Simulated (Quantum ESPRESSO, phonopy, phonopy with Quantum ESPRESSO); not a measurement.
# BaS (Fm-3m): phonons against volume, part 2 of 2

Aim: how the vibrations of BaS shift with volume, and the expansion that follows.

Quantum ESPRESSO 7.5; DFT PBE+D3(BJ), scalar-relativistic, plane waves, GBRV ultrasoft pseudopotentials.

So far. Step 19 (Lattice dynamics at this volume, V/V0 0.985): The time given is that of the 2 pw.x runs on displaced cells behind this step, not all of which are shown. Step 20 (Ground state at this cell, V/V0 1.03): The run ends at a pressure of -1.24 GPa.

**21. Ph1.030 field d3hess**

d3hess.in

```
&input
   prefix = 'x'
   outdir = './tmp'
   step = 0.001
/
```

Command:

```
> d3hess.x -in d3hess.in > d3hess.out
```

Wall time 2.3 s (1 thread of Intel Xeon at 2.70GHz, shared host).

**22. Born charges and dielectric tensor**

ph.in

```
phonons
&inputph
   prefix = 'x'
   outdir = './tmp'
   fildyn = 'x.dyn'
   tr2_ph = 1.0d-18
   epsil = .true.
/
0.000000000 0.000000000 0.000000000
```

scf.in

```
&control
   calculation = 'scf'
   prefix = 'x'
   outdir = './tmp'
   pseudo_dir = './pseudo'
   tprnfor = .true.
   tstress = .true.
/
&system
   ibrav = 0
   nat = 2
   ntyp = 2
   ecutwfc = 40.0
   ecutrho = 240.0
   occupations = 'fixed'
   nbnd = 10
   vdw_corr = 'grimme-d3'
   dftd3_version = 4
   dftd3_threebody = .false.
/
&electrons
   conv_thr = 1.0d-12
   mixing_beta = 0.7
   electron_maxstep = 100
/
ATOMIC_SPECIES
 Ba    137.3270  Ba.upf
 S      32.0600  S.upf
CELL_PARAMETERS angstrom
     0.000000000    3.216291372    3.216291372
     3.216291372    0.000000000    3.216291372
     3.216291372    3.216291372    0.000000000
ATOMIC_POSITIONS crystal
 Ba     0.000000000   0.000000000   0.000000000
 S      0.500000000   0.500000000   0.500000000
K_POINTS automatic
 8 8 8 0 0 0
```

Command:

```
> OMP_NUM_THREADS=1 mpirun -n 8 ph.x -nk 8 -in ph.in > ph.out
```

Run time: 69 s. Hardware: 8 MPI ranks.

ε∞:

```
4.77 0.00 0.00
0.00 4.77 0.00
0.00 0.00 4.77
```

The Born charges sum to zero within 5.5e-4 e; the rest is removed before use. Acoustic frequencies in this log differ from zero by the error of the sum rule, which ph.x does not impose.

**23. A displaced supercell**

System of this step: BaS. The structure is orthorhombic, space group Imm2 (No. 44). Conventional cell: a = 9.097 Å, b = 12.865 Å, c = 9.097 Å, α = 90.00°, β = 90.00°, γ = 90.00°. Nearest to Ba lie 6 S at 3.20 to 3.23 Å. Nearest to Ba lie 6 S at 3.22 Å. Ba has 6 S at 3.22 Å nearest. Nearest to S lie 6 Ba at 3.22 Å. Farther neighbours and most contacts between anions are not listed.

disp-00001.in

```
&control
   calculation = 'scf'
   prefix = 'x'
   outdir = './tmp'
   pseudo_dir = './pseudo'
   tprnfor = .true.
   disk_io = 'none'
/
&system
   ibrav = 0
   nat = 16
   ntyp = 2
   ecutwfc = 40.0
   ecutrho = 240.0
   occupations = 'fixed'
   nbnd = 66
   vdw_corr = 'grimme-d3'
   dftd3_version = 4
   dftd3_threebody = .false.
/
&electrons
   conv_thr = 1.0d-11
   mixing_beta = 0.7
   electron_maxstep = 100
/
ATOMIC_SPECIES
 Ba    137.3270  Ba.upf
 S      32.0600  S.upf
CELL_PARAMETERS angstrom
     0.000000000    6.432582744    6.432582744
     6.432582744    0.000000000    6.432582744
     6.432582744    6.432582744    0.000000000
ATOMIC_POSITIONS crystal
 Ba     0.002198516   0.000000000   0.000000000
 Ba     0.500000000   0.000000000   0.000000000
 Ba     0.000000000   0.500000000   0.000000000
 Ba     0.500000000   0.500000000   0.000000000
 Ba     0.000000000   0.000000000   0.500000000
 Ba     0.500000000   0.000000000   0.500000000
 Ba     0.000000000   0.500000000   0.500000000
 Ba     0.500000000   0.500000000   0.500000000
 S      0.250000000   0.250000000   0.250000000
 S      0.750000000   0.250000000   0.250000000
 S      0.250000000   0.750000000   0.250000000
 S      0.750000000   0.750000000   0.250000000
 S      0.250000000   0.250000000   0.750000000
 S      0.750000000   0.250000000   0.750000000
 S      0.250000000   0.750000000   0.750000000
 S      0.750000000   0.750000000   0.750000000
K_POINTS automatic
 3 3 3 0 0 0
```

Command:

```
> OMP_NUM_THREADS=1 mpirun -n 4 pw.x -nk 4 -in disp-00001.in > disp-00001.out
```

The job ended after 2.9 min (4 MPI ranks; 12 min of CPU time).

**24. Lattice dynamics at this volume, V/V0 1.03**

This step: DFT PBE+D3(BJ), scalar-relativistic, plane waves, GBRV ultrasoft pseudopotentials (phonopy with Quantum ESPRESSO 4.10.0 / 7.5).

The job ended after 2.9 min (8 threads; 22 min of CPU time).

Phonopy, LO-TO term from ph.x's tensors. Phonon branches along the path, in cm⁻¹:

```csv
point,branch 1,branch 2,branch 3,branch 4,branch 5,branch 6
Γ,0,0,0,137,137,244
halfway,54,54,89,152,152,212
X,63,63,100,147,147,170
halfway,64,74,98,148,153,170
U,66,94,94,150,167,171
jump to K,66,94,94,150,167,171
halfway,59,64,95,145,160,222
Γ,0,0,0,137,137,244
halfway,53,53,87,147,147,234
L,70,70,130,159,159,220
halfway,70,79,116,154,163,196
W,84,87,87,156,166,166
halfway,72,75,97,151,154,170
X,63,63,100,147,147,170
```

No mode is imaginary beyond numerical noise along the path. The highest zone-centre mode (no LO–TO term) moved by -6.9 % for a volume change of +3.0 %.

The time given is that of the 2 pw.x runs on displaced cells behind this step, not all of which are shown.

**25. Self-consistent run, V/V0 0.97**

This step: DFT PBE+D3(BJ), scalar-relativistic, plane waves, GBRV ultrasoft pseudopotentials (Quantum ESPRESSO 7.5).

System of this step: BaS. It takes space group Fm-3m (No. 225, cubic). The conventional cell has a = 6.305 Å, b = 6.305 Å, c = 6.305 Å, α = 90.00°, β = 90.00°, γ = 90.00°. Nearest to Ba lie 6 S at 3.15 Å. Nearest to S lie 6 Ba at 3.15 Å. Farther neighbours and most contacts between anions are not listed.

Edit scf.in of step 22 so:

```diff
@@ -29,5 +29,5 @@
 CELL_PARAMETERS angstrom
-     0.000000000    3.216291372    3.216291372
-     3.216291372    0.000000000    3.216291372
-     3.216291372    3.216291372    0.000000000
+     0.000000000    3.152585610    3.152585610
+     3.152585610    0.000000000    3.152585610
+     3.152585610    3.152585610    0.000000000
 ATOMIC_POSITIONS crystal
```

Command:

```
> OMP_NUM_THREADS=1 mpirun -n 8 pw.x -nk 8 -in scf.in > scf.out
```

It took 6.4 s on 8 MPI ranks; 49 s of CPU time.

The run ends at a pressure of 1.47 GPa.

**26. Ph0.970 field d3hess**

d3hess.in is that of step 21.

Command:

```
> d3hess.x -in d3hess.in > d3hess.out
```

Wall time 2.2 s (1 thread).

**27. Zone-centre response**

ph.in is that of step 22.

scf.in is that of step 25.

Command:

```
> OMP_NUM_THREADS=1 mpirun -n 8 ph.x -nk 8 -in ph.in > ph.out
```

Wall time 76 s (8 MPI ranks).

ε∞:

```
4.92 0.00 0.00
0.00 4.92 0.00
0.00 0.00 4.92
```

The Born charges sum to zero within 7.2e-4 e; the rest is removed before use. Acoustic frequencies in this log differ from zero by the error of the sum rule, which ph.x does not impose.

**28. A displaced supercell**

System of this step: BaS. It takes space group Imm2 (No. 44, orthorhombic). Conventional cell: a = 8.917 Å, b = 12.610 Å, c = 8.917 Å, α = 90.00°, β = 90.00°, γ = 90.00°. Nearest to Ba lie 6 S at 3.14 to 3.17 Å. Nearest to Ba lie 6 S at 3.15 Å. Nearest to S lie 6 Ba at 3.15 Å. Farther neighbours and most contacts between anions are not listed.

Edit disp-00001.in of step 23 so:

```diff
@@ -29,7 +29,7 @@
 CELL_PARAMETERS angstrom
-     0.000000000    6.432582744    6.432582744
-     6.432582744    0.000000000    6.432582744
-     6.432582744    6.432582744    0.000000000
+     0.000000000    6.305171220    6.305171220
+     6.305171220    0.000000000    6.305171220
+     6.305171220    6.305171220    0.000000000
 ATOMIC_POSITIONS crystal
- Ba     0.002198516   0.000000000   0.000000000
+ Ba     0.002242942   0.000000000   0.000000000
  Ba     0.500000000   0.000000000   0.000000000
```

Command:

```
> OMP_NUM_THREADS=1 mpirun -n 4 pw.x -nk 4 -in disp-00001.in > disp-00001.out
```

The job ended after 2.3 min (4 MPI ranks; 9 min of CPU time).

**29. Lattice dynamics at this volume, V/V0 0.97**

This step: DFT PBE+D3(BJ), scalar-relativistic, plane waves, GBRV ultrasoft pseudopotentials (phonopy with Quantum ESPRESSO 4.10.0 / 7.5).

It took 2.3 min on 8 threads.

No mode is imaginary beyond numerical noise along the path. The highest zone-centre mode (no LO–TO term) moved by +7.0 % for a volume change of -3.0 %.

The time given is that of the 2 pw.x runs on displaced cells behind this step, not all of which are shown.

**30. Ground state at this cell, V/V0 1.05**

This step: DFT PBE+D3(BJ), scalar-relativistic, plane waves, GBRV ultrasoft pseudopotentials (Quantum ESPRESSO 7.5).

System of this step: BaS. The structure is cubic, space group Fm-3m (No. 225). The conventional cell has a = 6.474 Å, b = 6.474 Å, c = 6.474 Å, α = 90.00°, β = 90.00°, γ = 90.00°. Ba has 6 S at 3.24 Å nearest. S has 6 Ba at 3.24 Å nearest. Farther neighbours and most contacts between anions are not listed.

Edit scf.in of step 27 so:

```diff
@@ -29,5 +29,5 @@
 CELL_PARAMETERS angstrom
-     0.000000000    3.152585610    3.152585610
-     3.152585610    0.000000000    3.152585610
-     3.152585610    3.152585610    0.000000000
+     0.000000000    3.236975486    3.236975486
+     3.236975486    0.000000000    3.236975486
+     3.236975486    3.236975486    0.000000000
 ATOMIC_POSITIONS crystal
```

Command:

```
> OMP_NUM_THREADS=1 mpirun -n 8 pw.x -nk 8 -in scf.in > scf.out
```

Elapsed: 5.8 s, on 8 MPI ranks; 44 s of CPU time.

The run ends at a pressure of -1.97 GPa.

**31. Ph1.050 field d3hess**

d3hess.in is that of step 26.

Command:

```
> d3hess.x -in d3hess.in > d3hess.out
```

It took 2.3 s on 1 thread.

**32. The ladder**

**33. Born charges and dielectric tensor**

ph.in is that of step 27.

scf.in is that of step 30.

Command:

```
> OMP_NUM_THREADS=1 mpirun -n 8 ph.x -nk 8 -in ph.in > ph.out
```

Run time: 68 s. Hardware: 8 MPI ranks.

ε∞:

```
4.72 0.00 0.00
0.00 4.72 0.00
0.00 0.00 4.72
```

The Born charges sum to zero within 5.2e-4 e; the rest is removed before use. Acoustic frequencies in this log differ from zero by the error of the sum rule, which ph.x does not impose.

**34. Forces on a displaced cell**

System of this step: BaS. It takes space group Imm2 (No. 44, orthorhombic). The conventional cell has a = 9.156 Å, b = 12.948 Å, c = 9.156 Å, α = 90.00°, β = 90.00°, γ = 90.00°. Nearest to Ba lie 6 S at 3.22 to 3.25 Å. Nearest to Ba lie 6 S at 3.24 Å. Nearest to S lie 6 Ba at 3.24 Å. Farther neighbours and most contacts between anions are not listed.

Edit disp-00001.in of step 28 so:

```diff
@@ -29,7 +29,7 @@
 CELL_PARAMETERS angstrom
-     0.000000000    6.305171220    6.305171220
-     6.305171220    0.000000000    6.305171220
-     6.305171220    6.305171220    0.000000000
+     0.000000000    6.473950973    6.473950973
+     6.473950973    0.000000000    6.473950973
+     6.473950973    6.473950973    0.000000000
 ATOMIC_POSITIONS crystal
- Ba     0.002242942   0.000000000   0.000000000
+ Ba     0.002184468   0.000000000   0.000000000
  Ba     0.500000000   0.000000000   0.000000000
```

Command:

```
> OMP_NUM_THREADS=1 mpirun -n 4 pw.x -nk 4 -in disp-00001.in > disp-00001.out
```

The job ended after 3 min (4 MPI ranks).

**35. Phonons, V/V0 1.05**

This step: DFT PBE+D3(BJ), scalar-relativistic, plane waves, GBRV ultrasoft pseudopotentials (phonopy with Quantum ESPRESSO 4.10.0 / 7.5).

It took 3 min on 8 threads.

No mode is imaginary beyond numerical noise along the path. The highest zone-centre mode (no LO–TO term) moved by -11.4 % for a volume change of +5.0 %.

The time given is that of the 2 pw.x runs on displaced cells behind this step, not all of which are shown.

**36. How the modes move with volume**

This step: DFT PBE+D3(BJ), scalar-relativistic, plane waves, GBRV ultrasoft pseudopotentials (phonopy 4.10.0).

Numbers from this step:

```yaml
share_of_modes_with_a_negative_grueneisen_parameter: 0.023
```

Mean Grüneisen, by row:

```csv
T (K),heat-capacity-weighted mean,root mean square
50,1.279,1.451
100,1.388,1.526
200,1.418,1.545
300,1.423,1.547
500,1.426,1.549
800,1.427,1.549
```

Table of mean mode Grueneisen parameter by wavenumber:

```csv
wavenumber (cm⁻¹),mean mode Grueneisen parameter
4.2,-
12.5,-
20.9,0.97
29.3,1.17
37.6,0.985
46.0,0.954
54.4,0.91
62.7,0.733
71.1,1.43
79.4,1.15
87.8,0.874
96.2,1.04
104.5,1.2
112.9,1.19
121.3,1.08
129.6,1.05
138.0,-
146.3,2.27
154.7,2.1
163.1,1.99
171.4,1.89
179.8,1.66
188.1,1.36
196.5,1.25
204.9,1.15
213.2,1.1
221.6,1.07
230.0,1.05
238.3,1.04
246.7,1.04
```

Volume series, by row:

```csv
V/V0,V (Å³/atom),pressure (GPa),E - E0 (meV/atom),gap (eV),zero-point energy (meV/atom),lowest on the path (cm⁻¹),highest at Gamma without the LO-TO term (cm⁻¹)
0.97,31.33,1.467,4.609,2.123,25.36,0,157.7
0.985,31.82,0.703,1.188,2.149,24.81,0,152.5
1,32.3,0,0,2.174,24.26,0,147.4
1.015,32.79,-0.648,0.842,2.197,23.71,0,142.3
1.03,33.27,-1.244,3.563,2.218,23.18,0,137.2
1.05,33.92,-1.967,9.875,2.245,22.46,0,130.6
```

Table of optical frequency at Gamma without the LO-TO term, mode 4 by V/V0:

```csv
V/V0,"optical frequency at Gamma without the LO-TO term, mode 4 (cm⁻¹)"
0.9700,158
0.9850,153
1.0000,147
1.0150,142
1.0300,137
1.0500,131
```

Grüneisen at points, by row:

```csv
point,branch,frequency (cm⁻¹),mode Grüneisen parameter
Γ,4,147.4,2.31
Γ,6,251.6,1.05
X,1,62,-0.71
X,3,102.5,0.71
X,4,157.4,2.2
X,6,177.6,1.52
U,1,67.7,0.9
U,2,95.9,0.48
U,3,96.5,0.95
U,4,159.3,2.04
U,5,175.5,1.62
U,6,179.5,1.69
K,1,67.7,0.9
K,2,95.9,0.48
K,3,96.5,0.95
K,4,159.3,2.04
K,5,175.5,1.62
K,6,179.5,1.69
L,1,74.3,2.2
L,3,134.4,1.07
L,4,168.4,1.85
L,6,226.9,1.07
W,1,88.1,0.25
W,3,88.6,1.74
W,4,163.5,1.63
W,5,174.9,1.83
```

**37. Free-energy fit**

This step gave:

```yaml
volume_expansion_coefficient_at_300_k: 43.61 1e-6/K
isothermal_bulk_modulus_at_300_k: 41.3 GPa
c_p_at_300_k: 24.55 J/mol-atom/K
grueneisen_parameter_at_300_k: 1.478
```

The energy (each curve on its own zero) by volume; values in meV/atom:

```csv
volume (Å³/atom),static,F at 0 K,F at 300 K,F at 900 K
31.33,4.61,6.01,9.02,17.4
31.82,1.19,2.03,3.92,9.12
32.30,0,0.29,1.02,2.98
32.79,0.84,0.59,0.12,-1.23
33.27,3.56,2.77,1.06,-3.69
33.92,9.87,8.38,4.93,-4.48
```

Phonopy-qha, vinet fit of F(V) at each temperature; no electronic free energy. Qha vinet, by row:

```csv
T (K),fitted volume (Å³/atom),alpha_V (1e-6/K),B_T (GPa),C_P (J/mol-atom/K),Grueneisen
100,32.52,30.44,43.54,18.62,1.399
150,32.57,36.96,43.02,21.9,1.438
200,32.64,40.14,42.46,23.32,1.455
250,32.7,42.13,41.89,24.08,1.467
300,32.77,43.61,41.3,24.55,1.478
350,32.85,44.87,40.71,24.88,1.487
400,32.92,46.02,40.1,25.13,1.497
450,33,47.13,39.49,25.35,1.507
500,33.08,48.24,38.87,25.54,1.516
550,33.16,49.35,38.24,25.71,1.527
600,33.24,50.5,37.59,25.88,1.537
650,33.33,51.68,36.94,26.05,1.548
700,33.41,52.92,36.28,26.22,1.559
750,33.5,54.21,35.61,26.39,1.57
```

The volume expansion coefficient, phonopy-qha, Vinet by temperature:

```csv
temperature (K),"volume expansion coefficient, phonopy-qha, Vinet (1e-6/K)"
75,24.2
100,30.4
125,34.4
150,37.0
175,38.8
200,40.1
225,41.2
250,42.1
275,42.9
300,43.6
325,44.3
350,44.9
375,45.5
400,46.0
425,46.6
450,47.1
475,47.7
500,48.2
525,48.8
550,49.4
575,49.9
600,50.5
625,51.1
650,51.7
675,52.3
700,52.9
725,53.6
750,54.2
775,54.9
```

The fit gives a volume expansion of 43.6 × 10⁻⁶/K at 300 K.

**38. What came out**

| Property | Result |
| --- | --- |
| volume expansion coefficient at 300 K | 43.61 1e-6/K |
| isothermal bulk modulus at 300 K | 41.3 GPa |
| C_P at 300 K | 24.55 J/mol-atom/K |
| Grüneisen parameter at 300 K | 1.478 |
| mean mode Grüneisen parameter at 300 K | 1.42 |

Near room temperature BaS expands by 43.6 × 10⁻⁶/K in volume by PBE+D3(BJ), with C_P = 24.6 J/(mol K) per mole of atoms and B_T = 41.3 GPa. The table stops at 775 K because beyond it the fitted volume comes within 1 % of the largest computed cell, where the fit loses its support. C_P at room temperature is 98 % of the classical 3R an atom. The heat-capacity-weighted Grüneisen parameter goes from 1.28 at 50 K to 1.43 at 800 K; 2 % of the modes stiffen on expansion. Weighting γ by the density of states and each mode's heat capacity at 300 K, modes below 80 cm⁻¹ give about 23 % of the sum of γC that drives the expansion, those up to 170 cm⁻¹ 53 % and the rest 24 %. Among the labelled points γ is largest for branch 4 at Γ (147 cm⁻¹, 2.3) and most negative for branch 1 at X (62 cm⁻¹, -0.71).

Comparison with the measured values:

| quantity | measured | PBE D3(BJ) GBRV ultrasoft, Quantum ESPRESSO |
| --- | --- | --- |
| lattice constant a (Å) | 6.387 | 6.370 (-0.3 %) |

Measured values from arxiv:2212.01429 (2022).

How well it matches: The lattice constant a is off by -0.3 %: good agreement. The grades are ours: good and fair within 0.7 and 1.5 % for the lattice constant a. For lattice constants the calculation has a static lattice, without zero-point motion or thermal expansion.

[Logs are printed without paths, hosts, clocks, repeated set-up lines and the standing remarks that a program may print on its own settings, such as how far it seeks lower states.]

[Hosts, paths, dates, database ids (printed as entryN), source tags and the programs' standing remarks are cut or masked in the printed files.]

[A step with changed settings may run another functional than the one named; its input shows which.]

[Pressures of single members of a volume series are the stress at the run's cutoff; with an incomplete basis they can lie off −dE/dV of the same runs, and they are not shown converged.]
